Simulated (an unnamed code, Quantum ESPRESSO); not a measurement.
# KCl (Pm-3m): from the cell to the phonon bands, part 3 of 4

How does KCl (Pm-3m) vibrate, and is this structure a minimum?

Quantum ESPRESSO 7.5; DFT LDA, scalar-relativistic, plane waves, PseudoDojo norm-conserving pseudopotentials.

So far, highest frequency (cm⁻¹): step 7 (interpolated phonon bands) 214. The relaxed cell has a = 3.635 Å (conventional setting).

### 8. Sums over the zone

Sums over the zone need many more wavevectors than were solved, so the interpolation is sampled on a dense mesh.

The input, matdyn.in:

```
 &input
    asr='simple',
    flfrc='x.fc',
    dos=.true.,
    fldos='x.dos',
    nk1=12,
    nk2=12,
    nk3=12,
    deltaE=1.0,
 /
```

The run is started by

```
$ matdyn.x -in matdyn.in > matdyn.out
```

Numbers of over 12 decimals in the logs are rounded to 6 here.

The log of the run:

```text
[banner, memory and clock lines left out]
Program MATDYN v.7.5

 mass for atomic type   1 not given; uses mass from file x.fc
 mass for atomic type   2 not given; uses mass from file x.fc
```

This step gave:

```
share of modes beyond 3i cm⁻¹ on the dense interpolated mesh : 0
zero-point energy per atom                                   : 22.81 meV
heat capacity at 300 K                                       : 24.18 J/(mol atoms K)
vibrational entropy at 300 K                                 : 39.75 J/(mol atoms K)
```

The phonon density of states has structure finer than the step of the table below, so its rows give means over 10 cm⁻¹, whole bins alone (the curve runs from 0 to 215 cm⁻¹). Peaks (cm⁻¹: height): total 114.0: 0.0762, 122.0: 0.0863, 167.0: 0.0749; Cl 112.0: 0.0347, 124.0: 0.0357, 167.0: 0.0566; K 83.0: 0.0367, 115.0: 0.0439, 122.0: 0.0517, 154.0: 0.0265.

Tetrahedra. Phonon density of states against wavenumber; means over each step; values in 1/cm⁻¹/cell:

```
wavenumber (cm⁻¹)    total       Cl        K
               10   1.8e-4   8.5e-5   9.6e-5
               20   9.2e-4   4.3e-4   4.8e-4
               30  0.00234  0.00110  0.00124
               40  0.00490  0.00226  0.00263
               50  0.00827  0.00375  0.00453
               60   0.0131  0.00573  0.00739
               70   0.0207  0.00841   0.0123
               80   0.0384   0.0112   0.0272
               90   0.0446   0.0161   0.0285
              100   0.0496   0.0218   0.0277
              110   0.0704   0.0316   0.0388
              120   0.0705   0.0302   0.0403
              130   0.0640   0.0303   0.0337
              140   0.0359   0.0198   0.0162
              150   0.0421   0.0255   0.0166
              160   0.0623   0.0426   0.0197
              170   0.0386   0.0291  0.00949
              180   0.0143  0.00960  0.00472
              190  0.00922  0.00526  0.00395
              200  0.00625  0.00338  0.00287
              210  0.00249  0.00132  0.00117
```

Harmonic thermodynamic functions per atom, summed over the density of states scaled to three modes an atom; melting is ignored. Thermodynamic functions:

```
T (K)  F_vib (meV/atom)  S (J/mol-atom/K)  C_V (J/mol-atom/K)
    0             22.81                 0                   0
   50             22.14             4.684               10.26
  100             16.97             15.13                19.2
  200             -7.12              30.1               23.28
  300            -43.63             39.75               24.18
  400            -88.62             46.76               24.51
  500              -140             52.24               24.67
  600            -196.6             56.75               24.75
  700            -257.4             60.57                24.8
  800            -321.9             63.88               24.84
  900            -389.7             66.81               24.86
 1000            -460.3             69.43               24.87
```

At 300 K the heat capacity has reached 97 % of the Dulong-Petit value.

### 9. Zone-centre analysis

A rigid shift of the crystal must cost nothing, but grids and finite bases break this; the acoustic sum rule is imposed before the matrix is diagonalised again. With Born charges the intensities follow, and the static dielectric tensor.

The input, dynmat.in:

```
 &input
    fildyn='x.dyn1',
    asr='simple',
    lperm=.true.,
 /
```

The run is started by

```
$ dynmat.x -in dynmat.in > dynmat.out
```

The log of the run:

```text
[banner, memory and clock lines left out]
Program DYNMAT v.7.5

     Reading Dynamical Matrix from file x.dyn1
     ...Force constants read
     ...epsilon and Z* read
     A direction for q was not specified:TO-LO splitting will be absent

     Polarizability (A^3 units)
     multiply by 0.620444 for Clausius-Mossotti correction
         7.016722    0.000000    0.000000
         0.000000    7.016722    0.000000
         0.000000    0.000000    7.016722

     IR activities are in (D/A)^2/amu units

# mode   [cm-1]    [THz]      IR
    1     -0.00   -0.0000    0.0000
    2     -0.00   -0.0000    0.0000
    3     -0.00   -0.0000    0.0000
    4    136.27    4.0853    1.7478
    5    136.27    4.0853    1.7478
    6    136.27    4.0853    1.7478

Electronic dielectric permittivity tensor (relative, adimensional)
         2.835251    0.000000    0.000000
         0.000000    2.835251    0.000000
         0.000000    0.000000    2.835251

 ... with zone-center polar mode contributions
         7.013558    0.000000    0.000000
         0.000000    7.013558    0.000000
         0.000000    0.000000    7.013558
```

This step gave:

```
mean static dielectric constant : 7.014
```

Zone-centre frequencies as printed; negative means imaginary. Modes:

```
mode  frequency (cm⁻¹)
   1                 0
   2                 0
   3                 0
   4             136.3
   5             136.3
   6             136.3
```

Degenerate modes summed, no LO-TO term. Infrared lines, with heights relative to the strongest:

```
position (cm⁻¹)  lines merged  label  IR intensity, relative
            136             3    T1u                     100
```

Static dielectric tensor (ions relaxed, fixed cell):

```
7.01 0.00 0.00
0.00 7.01 0.00
0.00 0.00 7.01
```

The rule moves no optical mode by more than 0.1 cm⁻¹.

### 10. Sum rules set otherwise: a sum rule for molecules or wires on a crystal

This rule also removes rotations, which suits wires and not a crystal; it is tried to see the harm.

The input, dynmat.in:

```
 &input
    fildyn='x.dyn1',
    asr='one-dim',
    lperm=.true.,
 /
```

The run is started by

```
$ dynmat.x -in dynmat.in > dynmat.out
```

The log of the run:

```text
[banner, memory and clock lines left out]
Program DYNMAT v.7.5

     Reading Dynamical Matrix from file x.dyn1
     ...Force constants read
     ...epsilon and Z* read
asr rotation axis in 1D system=    3
     Acoustic Sum Rule: || Z*(ASR) - Z*(orig)|| =    1.678412E+00
     Acoustic Sum Rule: ||dyn(ASR) - dyn(orig)||=    5.225914E-02
     A direction for q was not specified:TO-LO splitting will be absent

     Polarizability (A^3 units)
     multiply by 0.620444 for Clausius-Mossotti correction
         7.016722    0.000000    0.000000
         0.000000    7.016722    0.000000
         0.000000    0.000000    7.016722

     IR activities are in (D/A)^2/amu units

# mode   [cm-1]    [THz]      IR
    1     -0.00   -0.0000    0.0000
    2     -0.00   -0.0000    0.0000
    3      0.00    0.0000    0.0000
    4      0.00    0.0000    0.0000
    5    136.27    4.0851    1.7478
    6    136.27    4.0851    1.7478

Electronic dielectric permittivity tensor (relative, adimensional)
         2.835251    0.000000    0.000000
         0.000000    2.835251    0.000000
         0.000000    0.000000    2.835251

 ... with zone-center polar mode contributions
         4.924527    2.089276    0.000000
         2.089276    4.924527    0.000000
         0.000000    0.000000    7.013802
```

The run ended normally, but on settings that are not sound.

The fault: a sum rule for molecules or wires on a crystal; 1 optical mode is projected out to zero frequency, as if it were a rotation, and the static dielectric tensor is spoilt.

For a crystal the rule has to be 'simple' or 'crystal'.

Zone-centre frequencies as printed; negative means imaginary. Modes:

```
mode  frequency (cm⁻¹)
   1                 0
   2                 0
   3                 0
   4                 0
   5             136.3
   6             136.3
```

### 11. Sum rules set otherwise (asr no)

Without the rule the raw error of the acoustic modes shows.

The input, dynmat.in:

```
 &input
    fildyn='x.dyn1',
    asr='no',
    lperm=.true.,
 /
```

The run is started by

```
$ dynmat.x -in dynmat.in > dynmat.out
```

The log of the run:

```text
[banner, memory and clock lines left out]
Program DYNMAT v.7.5

     Reading Dynamical Matrix from file x.dyn1
     ...Force constants read
     ...epsilon and Z* read
     A direction for q was not specified:TO-LO splitting will be absent

     Polarizability (A^3 units)
     multiply by 0.620444 for Clausius-Mossotti correction
         7.016722    0.000000    0.000000
         0.000000    7.016722    0.000000
         0.000000    0.000000    7.016722

     IR activities are in (D/A)^2/amu units

# mode   [cm-1]    [THz]      IR
    1     -1.04   -0.0312    0.0000
    2     -1.04   -0.0312    0.0000
    3     -1.04   -0.0312    0.0000
    4    136.27    4.0851    1.7481
    5    136.27    4.0851    1.7481
    6    136.27    4.0851    1.7481

Electronic dielectric permittivity tensor (relative, adimensional)
         2.835251    0.000000    0.000000
         0.000000    2.835251    0.000000
         0.000000    0.000000    2.835251

 ... with zone-center polar mode contributions
         7.014532    0.000000    0.000000
         0.000000    7.014532    0.000000
         0.000000    0.000000    7.014532
```

Zone-centre frequencies as printed; negative means imaginary. Modes:

```
mode  frequency (cm⁻¹)
   1             -1.04
   2             -1.04
   3             -1.04
   4             136.3
   5             136.3
   6             136.3
```

Against the first rule no mode moves by more than 1.1 cm⁻¹.

### 12. Modes along a direction of q (1 0 0)

A longitudinal polar mode sets up a macroscopic field that stiffens it; the term hangs on the direction from which q goes to zero.

The input, dynmat.in:

```
 &input
    fildyn='x.dyn1',
    asr='simple',
    q(1)=1.0,
    q(2)=0.0,
    q(3)=0.0,
 /
```

The run is started by

```
$ dynmat.x -in dynmat.in > dynmat.out
```

The log of the run:

```text
[banner, memory and clock lines left out]
Program DYNMAT v.7.5

     Reading Dynamical Matrix from file x.dyn1
     ...Force constants read
     ...epsilon and Z* read

     Polarizability (A^3 units)
     multiply by 0.620444 for Clausius-Mossotti correction
         7.016722    0.000000    0.000000
         0.000000    7.016722    0.000000
         0.000000    0.000000    7.016722

     IR activities are in (D/A)^2/amu units

# mode   [cm-1]    [THz]      IR
    1     -0.00   -0.0000    0.0000
    2     -0.00   -0.0000    0.0000
    3     -0.00   -0.0000    0.0000
    4    136.27    4.0853    1.7478
    5    136.27    4.0853    1.7478
    6    214.33    6.4253    1.7478
```

This step gave:

| Item | Value |
| --- | --- |
| highest mode moved by the LO-TO term | 214.3 cm⁻¹ |

Zone-centre frequencies as printed; negative means imaginary. Modes:

```
mode  frequency (cm⁻¹)
   1                 0
   2                 0
   3                 0
   4             136.3
   5             136.3
   6             214.3
```

The field moves one mode, from 136 to 214 cm⁻¹; the others stay.

### 13. The dispersion under another sum rule (asr all)

The sum rule corrects the force constants themselves, so it can shift branches at any wavevector, low ones most.

The input, matdyn.in:

```
 &input
    asr='all',
    flfrc='x.fc',
    flfrq='x.freq',
    flvec='x.modes',
    q_in_band_form=.true.,
    q_in_cryst_coord=.true.,
 /
8
  0.0000000   0.0000000   0.0000000   8  ! GAMMA
  0.0000000   0.5000000   0.0000000   8  ! X
  0.5000000   0.5000000   0.0000000   8  ! M
  0.0000000   0.0000000   0.0000000   8  ! GAMMA
  0.5000000   0.5000000   0.5000000   8  ! R
  0.0000000   0.5000000   0.0000000   1  ! X
  0.5000000   0.5000000   0.5000000   8  ! R
  0.5000000   0.5000000   0.0000000   1  ! M
```

The run is started by

```
$ matdyn.x -in matdyn.in > matdyn.out
```

The log of the run:

```text
[banner, memory and clock lines left out]
Program MATDYN v.7.5

 mass for atomic type   1 not given; uses mass from file x.fc
 mass for atomic type   2 not given; uses mass from file x.fc

     WARNING: To use asr = 'all' for infrared-active solids, i.e., solids with nonzero
     Born effective charge, one must set read_lr = .true. in the matdyn.x input. Also,
     the flfrc file must have been constructed with write_lr = .true. in the q2r.x input.
     If the system is infrared inactive and you have nonzero Born effective charge due to
     numerical noise, you can ignore this warning.

 Norm of the difference between old and new effective charges:    8.864e-17

 Huang before:    1   1   1   2,   residual stress:  -0.000000
 Huang before:    1   1   1   3,   residual stress:  -0.000000
 Huang before:    1   1   2   2,   residual stress:   1e-15
 Huang before:    1   1   2   3,   residual stress:   0.000000
 Huang before:    1   1   3   3,   residual stress:   1e-15
 Huang before:    1   2   1   3,   residual stress:   0.000000
 Huang before:    1   2   2   2,   residual stress:   0.000000
 Huang before:    1   2   2   3,   residual stress:   0.000000
 Huang before:    1   2   3   3,   residual stress:   0.000000
 Huang before:    1   3   2   2,   residual stress:   0.000000
 Huang before:    1   3   2   3,   residual stress:   0.000000
 Huang before:    1   3   3   3,   residual stress:   0.000000
 Huang before:    2   2   2   3,   residual stress:  -0.000000
 Huang before:    2   2   3   3,   residual stress:   0.000000
 Huang before:    2   3   3   3,   residual stress:   0.000000

 Norm of the difference between old and new force-constants:   4.58345e-06

   You are using asr="all", please consider citing C. Lin, S. Ponc\'e and N. Marzari, npj Comput Mater 8, 236 (2022).
```

At the labelled points the branches move by no more than 0.1 cm⁻¹. The log warns that this rule wants the long-range part of the force constants stored apart (write_lr, read_lr) in a polar crystal, which was not done.

[end of part 3 of 4]

[Host names and launcher messages were left out of these logs when they were recorded.]

[Logs are printed without paths, hosts, clocks, repeated set-up lines and the standing remarks that a program may print on its own settings, such as how far it seeks lower states.]

[Hosts, paths, dates, database ids (printed as entryN), source tags and the programs' standing remarks are cut or masked in the printed files.]
